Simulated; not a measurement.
## H_i (bond centre, by S) (0) in a 54-atom cell of MgS (Fm-3m)

How does the lattice of MgS (Fm-3m) respond to H_i (bond centre, by S) at charge 0, and which states lie at the filling edge? The model is a cell of 54 host atoms with 1 H put in.

Calculated with an electronic-structure code; plane-wave PAW DFT, PBEsol; relaxation and single points of a defect supercell.

**1. The structure**

The cell holds 55 atoms: 27 Mg, 27 S and 1 H. Its edges and angles: a = 10.992 Å, b = 10.992 Å, c = 10.992 Å, α = 60.0°, β = 60.0°, γ = 60.0°. It derives from MgS (space group Fm-3m). Nearest the centre at fractional (0.417, 0.583, 0.583): H55 at 0.00 Å, S28 at 1.30 Å, Mg35 at 1.30 Å, Mg51 at 2.90 Å, Mg47 at 2.90 Å, Mg29 at 2.90 Å, Mg33 at 2.90 Å, S16 at 2.90 Å.

Structure file:

```xyz
55
Lattice="0.0000 7.7729 7.7729 7.7729 0.0000 7.7729 7.7729 7.7729 0.0000" Properties=species:S:1:pos:R:3 pbc="T T T"
Mg    0.0000    0.0000    0.0000
S     2.5910    2.5910    2.5910
Mg    2.5910    2.5910    0.0000
S     5.1819    5.1819    2.5910
Mg    5.1819    5.1819    0.0000
S     7.7729    7.7729    2.5910
Mg    2.5910    0.0000    2.5910
S     5.1819    2.5910    5.1819
Mg    5.1819    2.5910    2.5910
S     7.7729    5.1819    5.1819
Mg    7.7729    5.1819    2.5910
S    10.3638    7.7729    5.1819
Mg    5.1819    0.0000    5.1819
S     7.7729    2.5910    7.7729
Mg    7.7729    2.5910    5.1819
S    10.3638    5.1819    7.7729
Mg   10.3638    5.1819    5.1819
S    12.9548    7.7729    7.7729
Mg    0.0000    2.5910    2.5910
S     2.5910    5.1819    5.1819
Mg    2.5910    5.1819    2.5910
S     5.1819    7.7729    5.1819
Mg    5.1819    7.7729    2.5910
S     7.7729   10.3638    5.1819
Mg    2.5910    2.5910    5.1819
S     5.1819    5.1819    7.7729
Mg    5.1819    5.1819    5.1819
S     7.7729    7.7729    7.7729
Mg    7.7729    7.7729    5.1819
S    10.3638   10.3638    7.7729
Mg    5.1819    2.5910    7.7729
S     7.7729    5.1819   10.3638
Mg    7.7729    5.1819    7.7729
S    10.3638    7.7729   10.3638
Mg   10.3638    7.7729    7.7729
S    12.9548   10.3638   10.3638
Mg    0.0000    5.1819    5.1819
S     2.5910    7.7729    7.7729
Mg    2.5910    7.7729    5.1819
S     5.1819   10.3638    7.7729
Mg    5.1819   10.3638    5.1819
S     7.7729   12.9548    7.7729
Mg    2.5910    5.1819    7.7729
S     5.1819    7.7729   10.3638
Mg    5.1819    7.7729    7.7729
S     7.7729   10.3638   10.3638
Mg    7.7729   10.3638    7.7729
S    10.3638   12.9548   10.3638
Mg    5.1819    5.1819   10.3638
S     7.7729    7.7729   12.9548
Mg    7.7729    7.7729   10.3638
S    10.3638   10.3638   12.9548
Mg   10.3638   10.3638   10.3638
S    12.9548   12.9548   12.9548
H     9.0683    7.7729    7.7729
```

Known beforehand: the electronic dielectric constant, 5.53, and the static one, 14.81, from a response run on this crystal (DFPT, PBEsol) at that run's own cell.

The cell's shortest repeat is 11.0 Å.

Spin is on, and the cell's moment is fixed at 1 μB.

**2. Relaxation, PBEsol**

Each atom starts 0.05 Å or so off its site in a random direction: a symmetric start keeps its symmetry, and would miss off-centre moves and Jahn–Teller distortions. Forces are taken at one point at (¼, ¼, ¼). The electron count is odd, so at least one spin is unpaired; this run locks the moment at 1 μB.

File q0_M1.relax/input.yaml:

```yaml
crystal:
  lattice:
    - [0.0, 2.59095128, 2.59095128]
    - [2.59095128, 0.0, 2.59095128]
    - [2.59095128, 2.59095128, 0.0]
  atoms:
    - { symbol: Mg, position: [0.0, 0.0, 0.0] }
    - { symbol: S, position: [0.5, 0.5, 0.5] }
  supercell: [3, 3, 3]
  defects:
    - { interstitial: { symbol: H, position: [0.416667, 0.583333, 0.583333] } }
basis:
  ecutwfc: 420
  xc_grid: 2
hamiltonian:
  xc: pbesol
kpoints:
  mp_grid: { grid: [1, 1, 1], shift: [0.25, 0.25, 0.25] }
magnetization:
  spin_polarized: true
  initial_magnetization: 1
  spin_locking: { lock_magnetization: hard }
scf:
  occupations: { method: fixed }
  max_iter: 100
output:
  forces: true
  charged_corrections: { epsilon: 5.53, static_epsilon: 14.81 }
relax:
  f_tol: 0.02
  max_steps: 80
  random_displacement: { amplitude: 0.05, seed: 3387 }
checkpoint:
  write: "../q0_M1.relax.run"
  compress: false
  write_wavefunctions: true
  write_every: 100000
```

On the command line:

```bash
$ dft run input.yaml --threads 4 --pin off --max-ram 7536MiB --backend cpu --events-out ev --progress --plain --runs-dir out
```

Numbers of over 12 decimals in the logs are rounded to 6 here.

The log of the run:

```text
[... repeated set-up lines and file paths are left out, and long positions are rounded to six places ...]
Engine: dft, aarch64-unknown-linux-gnu
Pseudopotentials: kind: paw
Pseudopotential: Mg, paw, valence charge 10, recommended cutoff 420 eV (normal), Mg.paw
Pseudopotential: S, paw, valence charge 6, recommended cutoff 420 eV (normal), S.paw
Pseudopotential: H, paw, valence charge 1, recommended cutoff 420 eV (normal), H.paw
Functional definition: PBEsol
  exchange = pbesol_x
  correlation = pbesol_c
Crystal: 55 atoms, lattice volume = 939.229 Å³
Basis set: ecut = 420 eV, 18197 PW (Γ), exchange–correlation on 150×150×150 points (8 copies of the dense FFT grid, shifted against one another)
Bands: 272, of which v1, the nominal top of the filled ones, is band 217 counted from 1 (216 counted from 0)
Symmetry: 1 space group operations
k-points: 1
Non-local potential: Mg, projectors of the file, l = 0: 3, l = 1: 2, l = 2: 1
Non-local potential: S, projectors of the file, l = 0: 2, l = 1: 2, l = 2: 2
Non-local potential: H, projectors of the file, l = 0: 2, l = 1: 1
PAW form: soft (Blöchl's): semilocal exchange-correlation on the pseudo side does not see the compensation charge
PAW frozen core: Mg, regenerated for the run's functional, and the local potential with it (the file was generated under x = pbe(κ = 0.804, μ = 0.219515), c = pbe(β = 0.066725))
PAW frozen core: S, regenerated for the run's functional, and the local potential with it (the file was generated under x = pbe(κ = 0.804, μ = 0.219515), c = pbe(β = 0.066725))
PAW one-centre angular grid: Mg, 110 points (default); XC on 64 Gauss nodes
PAW one-centre angular grid: S, 110 points (default); XC on 64 Gauss nodes
PAW one-centre angular grid: H, 110 points (default); XC on 64 Gauss nodes
Initial density: superposition of atomic densities (chi_scale 0.1, normalization cell, long waves kept (reshape's long-wave potential 0.02 eV rms))
Starting moments: Σ|m| = 1 μB on 55 of 55 sites
Initial wavefunctions: pseudopotential atomic-orbital guess
Functional: x = pbesol(κ = 0.804, μ = 0.123457), c = pbesol(β = 0.046)
iter 1 solved again at ethr=2.04e-3 eV; its pass at ethr=3.10e-3 eV (dr2=8.81e0 eV) is discarded
SCF iter   1: F=—  HF=-75605.330376 eV  |F-HF|=—  |Δ(HF+E_count)|=         —  Δρ=1.94e-2 (↑1.78e-2 ↓1.94e-2)  dr2=8.81e0  dr2_m=7.60e-2  M=1.000 μB ∫|m|=1.005 μB  β_m=0.30  ethr=2.04e-3  ⟨swp⟩=1.0  Hψ=2214  notcnv=0  defer=98
preconditioner: auto → Resta (q_TF=auto, 2.398 Å⁻¹)  ε∞=3.8  [insulator: Δε(μ)=0.817 eV  Ē_g=10.710 eV  n_scr=228 (ndim 8)  ℏωp=17.8 eV  f_vac=0.000  ε∞_Penn≈3.8]
spin=Collinear: Resta preconditioning applied to the charge; magnetization (m = ρ↑ − ρ↓) channel mixes plain (no charge-response kernel on spin).
SCF iter   2: F=—  HF=-75604.373925 eV  |F-HF|=—  |Δ(HF+E_count)|=   9.56e-1  Δρ=1.35e-2 (↑1.26e-2 ↓1.35e-2)  dr2=4.31e0  dr2_m=4.19e-2  M=1.000 μB ∫|m|=1.009 μB  β_m=0.63  ethr=2.03e-3  ⟨swp⟩=2.0  Hψ=617  notcnv=0  defer=105
SCF iter   3: F=—  HF=-75604.175231 eV  |F-HF|=—  |Δ(HF+E_count)|=   1.99e-1  Δρ=1.78e-3 (↑1.75e-3 ↓1.78e-3)  dr2=8.24e-2  dr2_m=4.87e-4  M=1.000 μB ∫|m|=1.050 μB  β_m=0.76  ethr=9.95e-4  ⟨swp⟩=2.5  Hψ=842  notcnv=0  defer=101
SCF iter   4: F=—  HF=-75604.216783 eV  |F-HF|=—  |Δ(HF+E_count)|=   4.16e-2  Δρ=2.89e-4 (↑2.74e-4 ↓2.89e-4)  dr2=2.49e-3  dr2_m=1.29e-5  M=1.000 μB ∫|m|=1.062 μB  β_m=0.84  ethr=1.90e-5  ⟨swp⟩=4.0  Hψ=782  notcnv=0  defer=107
SCF iter   5: F=—  HF=-75604.217818 eV  |F-HF|=—  |Δ(HF+E_count)|=   1.04e-3  Δρ=7.59e-5 (↑7.53e-5 ↓7.59e-5)  dr2=2.02e-4  dr2_m=1.97e-6  M=1.000 μB ∫|m|=1.063 μB  β_m=0.88  ethr=5.75e-7  ⟨swp⟩=2.5  Hψ=668  notcnv=0  defer=107
SCF iter   6: F=—  HF=-75604.217907 eV  |F-HF|=—  |Δ(HF+E_count)|=   8.90e-5  Δρ=1.57e-5 (↑1.55e-5 ↓1.57e-5)  dr2=9.11e-6  dr2_m=4.93e-8  M=1.000 μB ∫|m|=1.063 μB  β_m=0.93  ethr=2.31e-9  ⟨swp⟩=3.0  Hψ=1656  notcnv=0
SCF iter   7: F=-75604.217914 eV  HF=-75604.217914 eV  |F-HF|=1.24e-8  |Δ(HF+E_count)|=   7.04e-6  Δρ=3.35e-6 (↑3.35e-6 ↓3.30e-6)  dr2=5.89e-7  dr2_m=3.32e-9  M=1.000 μB ∫|m|=1.063 μB  ethr=2.10e-9  ⟨swp⟩=4.0  Hψ=1210  notcnv=0
SCF 1 converged in 7 iterations: F = -75604.217914 eV  dr2 = 5.89e-7
  greatest PAW one-centre occupation: 1.001 electrons in one spin orbital (limit 2), on the Mg atom at site 34 (counted from 0), in its partial waves of l = 1
relax step   1: F+E_penalty+E_count = -75604.21791414 eV  Δ(F+E_penalty+E_count) = +0.000e0 eV  max|allowed force component| = 1.150e1 eV/Å  Δτ_max = 0.0000 Å  (7 SCF iters, dr2 threshold 1.00e-5 eV, accepted)
[... the SCF cycles and remarks between the steps are left out from here to the last step ...]
relax step   2: F+E_penalty+E_count = -75606.16428667 eV  Δ(F+E_penalty+E_count) = -1.946e0 eV  max|allowed force component| = 6.220e0 eV/Å  Δτ_max = 0.1944 Å  (5 SCF iters, dr2 threshold 1.00e-4 eV, accepted)
relax step   3: F+E_penalty+E_count = -75607.35741349 eV  Δ(F+E_penalty+E_count) = -1.193e0 eV  max|allowed force component| = 2.125e0 eV/Å  Δτ_max = 0.2000 Å  (5 SCF iters, dr2 threshold 1.00e-4 eV, accepted)
relax step   4: F+E_penalty+E_count = -75607.58904528 eV  Δ(F+E_penalty+E_count) = -2.316e-1 eV  max|allowed force component| = 3.598e-1 eV/Å  Δτ_max = 0.1956 Å  (5 SCF iters, dr2 threshold 1.00e-4 eV, accepted)
relax step   5: F+E_penalty+E_count = -75607.61892567 eV  Δ(F+E_penalty+E_count) = -2.988e-2 eV  max|allowed force component| = 8.872e-2 eV/Å  Δτ_max = 0.2000 Å  (6 SCF iters, dr2 threshold 8.09e-6 eV, accepted)
relax step   6: F+E_penalty+E_count = -75607.63517288 eV  Δ(F+E_penalty+E_count) = -1.625e-2 eV  max|allowed force component| = 9.820e-2 eV/Å  Δτ_max = 0.1511 Å  (7 SCF iters, dr2 threshold 4.92e-7 eV, accepted)
relax step   7: F+E_penalty+E_count = -75607.64242325 eV  Δ(F+E_penalty+E_count) = -7.250e-3 eV  max|allowed force component| = 7.977e-2 eV/Å  Δτ_max = 0.1026 Å  (6 SCF iters, dr2 threshold 6.03e-7 eV, accepted)
relax step   8: F+E_penalty+E_count = -75607.65309496 eV  Δ(F+E_penalty+E_count) = -1.067e-2 eV  max|allowed force component| = 6.839e-2 eV/Å  Δτ_max = 0.1959 Å  (6 SCF iters, dr2 threshold 4.20e-6 eV, accepted)
relax step   9: F+E_penalty+E_count = -75607.66720986 eV  Δ(F+E_penalty+E_count) = -1.411e-2 eV  max|allowed force component| = 7.690e-2 eV/Å  Δτ_max = 0.1953 Å  (6 SCF iters, dr2 threshold 3.09e-6 eV, accepted)
relax step  10: F+E_penalty+E_count = -75607.68231356 eV  Δ(F+E_penalty+E_count) = -1.510e-2 eV  max|allowed force component| = 1.132e-1 eV/Å  Δτ_max = 0.1951 Å  (6 SCF iters, dr2 threshold 4.35e-6 eV, accepted)
relax step  11: F+E_penalty+E_count = -75607.69689798 eV  Δ(F+E_penalty+E_count) = -1.458e-2 eV  max|allowed force component| = 6.304e-2 eV/Å  Δτ_max = 0.1968 Å  (6 SCF iters, dr2 threshold 1.28e-5 eV, accepted)
relax step  12: F+E_penalty+E_count = -75607.70682536 eV  Δ(F+E_penalty+E_count) = -9.927e-3 eV  max|allowed force component| = 2.231e-2 eV/Å  Δτ_max = 0.1408 Å  (6 SCF iters, dr2 threshold 1.23e-6 eV, accepted)
relax step  13: F+E_penalty+E_count = -75607.70731461 eV  Δ(F+E_penalty+E_count) = -4.893e-4 eV  max|allowed force component| = 1.905e-2 eV/Å  Δτ_max = 0.0780 Å  (6 SCF iters, accepted)
relax step  14: F+E_penalty+E_count = -75607.70762802 eV  Δ(F+E_penalty+E_count) = -3.134e-4 eV  max|allowed force component| = 1.169e-2 eV/Å  Δτ_max = 0.0314 Å  (6 SCF iters, accepted)
relax step  15: F+E_penalty+E_count = -75607.70751057 eV  Δ(F+E_penalty+E_count) = +1.175e-4 eV  max|allowed force component| = 1.064e-2 eV/Å  Δτ_max = 0.0281 Å  (6 SCF iters, accepted)
SCF iter   1: F=—  HF=-75607.707432 eV  |F-HF|=—  |Δ(HF+E_count)|=         —  Δρ=2.85e-4 (↑2.85e-4 ↓1.63e-4)  dr2=3.84e-4  dr2_m=3.61e-4  M=1.000 μB ∫|m|=1.069 μB  β_m=0.30  ethr=8.50e-7  ⟨swp⟩=5.0  Hψ=1044  notcnv=0  defer=105
SCF iter   2: F=—  HF=-75607.707719 eV  |F-HF|=—  |Δ(HF+E_count)|=   2.87e-4  Δρ=2.11e-4 (↑2.11e-4 ↓1.15e-4)  dr2=1.93e-4  dr2_m=1.94e-4  M=1.000 μB ∫|m|=1.069 μB  β_m=0.65  ethr=8.88e-8  ⟨swp⟩=2.0  Hψ=744  notcnv=0  defer=102
SCF iter   3: F=—  HF=-75607.708055 eV  |F-HF|=—  |Δ(HF+E_count)|=   3.36e-4  Δρ=1.56e-5 (↑1.56e-5 ↓4.84e-6)  dr2=3.09e-6  dr2_m=4.95e-7  M=1.000 μB ∫|m|=1.069 μB  β_m=0.73  ethr=4.46e-8  ⟨swp⟩=3.0  Hψ=851  notcnv=0  defer=96
SCF iter   4: F=—  HF=-75607.707694 eV  |F-HF|=—  |Δ(HF+E_count)|=   3.61e-4  Δρ=3.19e-6 (↑3.19e-6 ↓2.67e-6)  dr2=2.60e-7  dr2_m=2.94e-8  M=1.000 μB ∫|m|=1.069 μB  β_m=0.86  ethr=7.13e-10  ⟨swp⟩=2.0  Hψ=736  notcnv=0  defer=96
SCF iter   5: F=-75607.707694 eV  HF=-75607.707694 eV  |F-HF|=9.02e-10  |Δ(HF+E_count)|=   4.00e-8  Δρ=4.01e-7 (↑4.01e-7 ↓3.78e-7)  dr2=6.08e-9  dr2_m=4.51e-10  M=1.000 μB ∫|m|=1.069 μB  ethr=2.31e-11  ⟨swp⟩=4.0  Hψ=1419  notcnv=0
SCF 16 converged in 5 iterations: F = -75607.707694 eV  dr2 = 6.08e-9
relax step  16: F+E_penalty+E_count = -75607.70769410 eV  Δ(F+E_penalty+E_count) = -1.835e-4 eV  max|allowed force component| = 3.737e-3 eV/Å  Δτ_max = 0.0220 Å  (5 SCF iters, accepted)
NSCF: frozen V_eff on 1 k-points
the band table was solved once a step of the walk had ended and its energy, with any forces and stress, was formed, with the checks that follow a solve (2284 applications of the Hamiltonian). They found nothing against the state; [...]
SCF converged after 5 iterations
Magnetization: 1.0000 μB (217.0000 up, 216.0000 down)
Absolute magnetization: 1.0688 μB (∫|ρ↑−ρ↓|, with the PAW one-centre terms)
Spin contamination: 0.0025 ħ² per cell (⟨S²⟩ above its minimum at these occupations)
Per-site moments (μB) at R_I (Å): [(0.000333614, 1.067834), (0.00165996, 1.065646), (0.00575701, 1.056927), [... 52 left out ...]
Free energy (F): -75607.707694 eV
Harris-Foulkes:  -75607.707694 eV  (|F-HF|=9.02e-10)
Internal energy: -75607.707694 eV  (E = F + TS)
E sigma→0 (E₀):  -75607.707694 eV
Fermi energy:    7.671587 (↑ 7.671587, ↓ 6.496557) eV
--- Per-component energies (eV) ---
  E_band       = -8857.739844
  E_kinetic    = 5028.465958
  E_local      = -44781.579245  (includes V_loc(G=0)·N_el)
  E_nonlocal   = 3354.621924
  E_hartree    = 15925.309295
  E_xc         = -3426.341517
  E_vxc        = -3438.324086  (∫ρ·V_xc dr)
  E_paw        = -23374.323372  (= ΣΔE_a)
  E_vpaw       = -871.542371  (= ΣTr[D̂ρ^β])
  E_aug_tail   = -0.001105  (compensation charges beyond the density's cutoff)
  E_ewald      = -28337.121544
  E_core_change = 3.261912  (= ΣΔE_core)
  E_smearing   = -0.000000  (= −TS)
  E_closure    = -0.000000  (closes the sum)
  Σ components = -75607.707694   (vs F -75607.707694, Δ=0.00e0)
--- Forces (eV/Å), atoms counted from 1 ---
  atom   1  Mg    -0.00033605     0.00045270     0.00059077
  atom   2  S      0.00002530     0.00039064    -0.00007847
  [... 9 atoms left out ...]
  atom  12  S     -0.00003605     0.00016120    -0.00062604
  [... 15 atoms left out ...]
  atom  28  S      0.00069096    -0.00373749    -0.00361403
  atom  29  Mg    -0.00080739     0.00030170     0.00224647
  atom  30  S      0.00127689     0.00016714    -0.00063172
  [... 2 atoms left out ...]
  atom  33  Mg    -0.00195696     0.00205183     0.00049470
  atom  34  S      0.00090034    -0.00086615    -0.00012338
  atom  35  Mg     0.00012120     0.00202971     0.00179131
  [... 11 atoms left out ...]
  atom  47  Mg     0.00133700    -0.00238838     0.00015034
  [... 3 atoms left out ...]
  atom  51  Mg     0.00102328     0.00022220    -0.00253069
  [... 3 atoms left out ...]
  atom  55  H     -0.00092170     0.00131818     0.00041474
  max |Σ_I F_I| component: 2.97e-5 eV/Å
--- Band table (eV) ---
  k-point 0 ↑: bands = ["-67.9168", "-67.9167", "-67.9165", "-67.9143", [... 264 left out ...] "13.8093", "13.8959", "13.9954", "13.9957"]
  k-point 0 ↓: bands = ["-67.9166", "-67.9165", "-67.9163", "-67.9140", [... 264 left out ...] "13.8173", "13.9143", "14.0059", "14.0062"]
--- Relaxed structure (16 steps of the walk, 16 accepted, 0 SCFs on fresh bases) ---
  F+E_penalty+E_count = -75607.70769410 eV   max|allowed force component| = 3.737e-3 eV/Å
  atoms:
    - { symbol: Mg, position: [0.003275, -0.000459, -0.000375] }
    - { symbol: S, position: [0.169039, 0.166775, 0.166860] }
    [... 9 atoms left out ...]
    - { symbol: S, position: [0.166251, 0.497064, 0.840074] }
    [... 15 atoms left out ...]
    - { symbol: S, position: [0.509282, 0.497062, 0.497147] }
    - { symbol: Mg, position: [0.335443, 0.334215, 0.666362] }
    - { symbol: S, position: [0.502025, 0.499888, 0.832882] }
    [... 2 atoms left out ...]
    - { symbol: Mg, position: [0.335441, 0.666284, 0.334299] }
    - { symbol: S, position: [0.502022, 0.832804, 0.499974] }
    - { symbol: Mg, position: [0.335732, 0.666493, 0.666594] }
    [... 11 atoms left out ...]
    - { symbol: Mg, position: [0.670451, 0.332328, 0.666723] }
    [... 3 atoms left out ...]
    - { symbol: Mg, position: [0.670451, 0.666643, 0.332411] }
    [... 3 atoms left out ...]
    - { symbol: H, position: [0.256434, 0.587365, 0.587304] }
```

It took 5.6 min on 4 threads of Arm Neoverse V1, shared host; peak memory 2.8 GiB.

Step by step:

| step | energy less that of the first step (eV) | largest force component (eV/Å) |
| --- | --- | --- |
| 1 | 0.0000 | 11.4993 |
| 2 | -1.9464 | 6.2200 |
| 3 | -3.1395 | 2.1250 |
| 4 | -3.3711 | 0.3598 |
| 5 | -3.4010 | 0.0887 |
| 6 | -3.4173 | 0.0982 |
| 7 | -3.4245 | 0.0798 |
| 8 | -3.4352 | 0.0684 |
| 9 | -3.4493 | 0.0769 |
| 10 | -3.4644 | 0.1132 |
| 11 | -3.4790 | 0.0630 |
| 12 | -3.4889 | 0.0223 |
| 13 | -3.4894 | 0.0191 |
| 14 | -3.4897 | 0.0117 |
| 15 | -3.4896 | 0.0106 |
| 16 | -3.4898 | 0.0037 |

The atoms that moved most (Å, from the sites as typed, ahead of the random displacement, the mean shift of all atoms taken out):

| atom | dx | dy | dz | length |
| --- | --- | --- | --- | --- |
| H55 | 0.062 | -1.211 | -1.210 | 1.713 |
| S28 | -0.045 | 0.054 | 0.053 | 0.088 |
| S12 | 0.029 | 0.053 | -0.022 | 0.064 |
| S16 | 0.029 | -0.022 | 0.053 | 0.064 |
| Mg45 | -0.016 | 0.028 | 0.028 | 0.043 |
| Mg51 | -0.008 | 0.026 | 0.033 | 0.043 |
| Mg47 | -0.008 | 0.033 | 0.026 | 0.043 |
| Mg17 | -0.006 | 0.028 | 0.028 | 0.040 |

The largest force component ends at 0.0037 eV/Å, within the tolerance of 0.02 eV/Å. The energy fell by 3.49 eV, counted from the randomly displaced start.

Neighbours of H55 at the end:

| atom | distance (Å) |
| --- | --- |
| Mg35 | 2.134 |
| S16 | 2.270 |
| S12 | 2.272 |
| S28 | 2.272 |
| Mg33 | 2.273 |
| Mg17 | 2.273 |
| Mg29 | 2.274 |
| S10 | 2.398 |

(Continued in part 2 of 2.)

[Logs are printed without paths, hosts, clocks, repeated set-up lines and the standing remarks that a program may print on its own settings, such as how far it seeks lower states.]

[Hosts, paths, dates, database ids (printed as entryN), source tags and the programs' standing remarks are cut or masked in the printed files.]

[A defect's name tells the site on which it was built; relaxed atoms can leave that site.]

[For some hosts the program warned that the k-mesh of the response run may be too coarse for force constants and the static dielectric constant; such warnings are not shown here.]
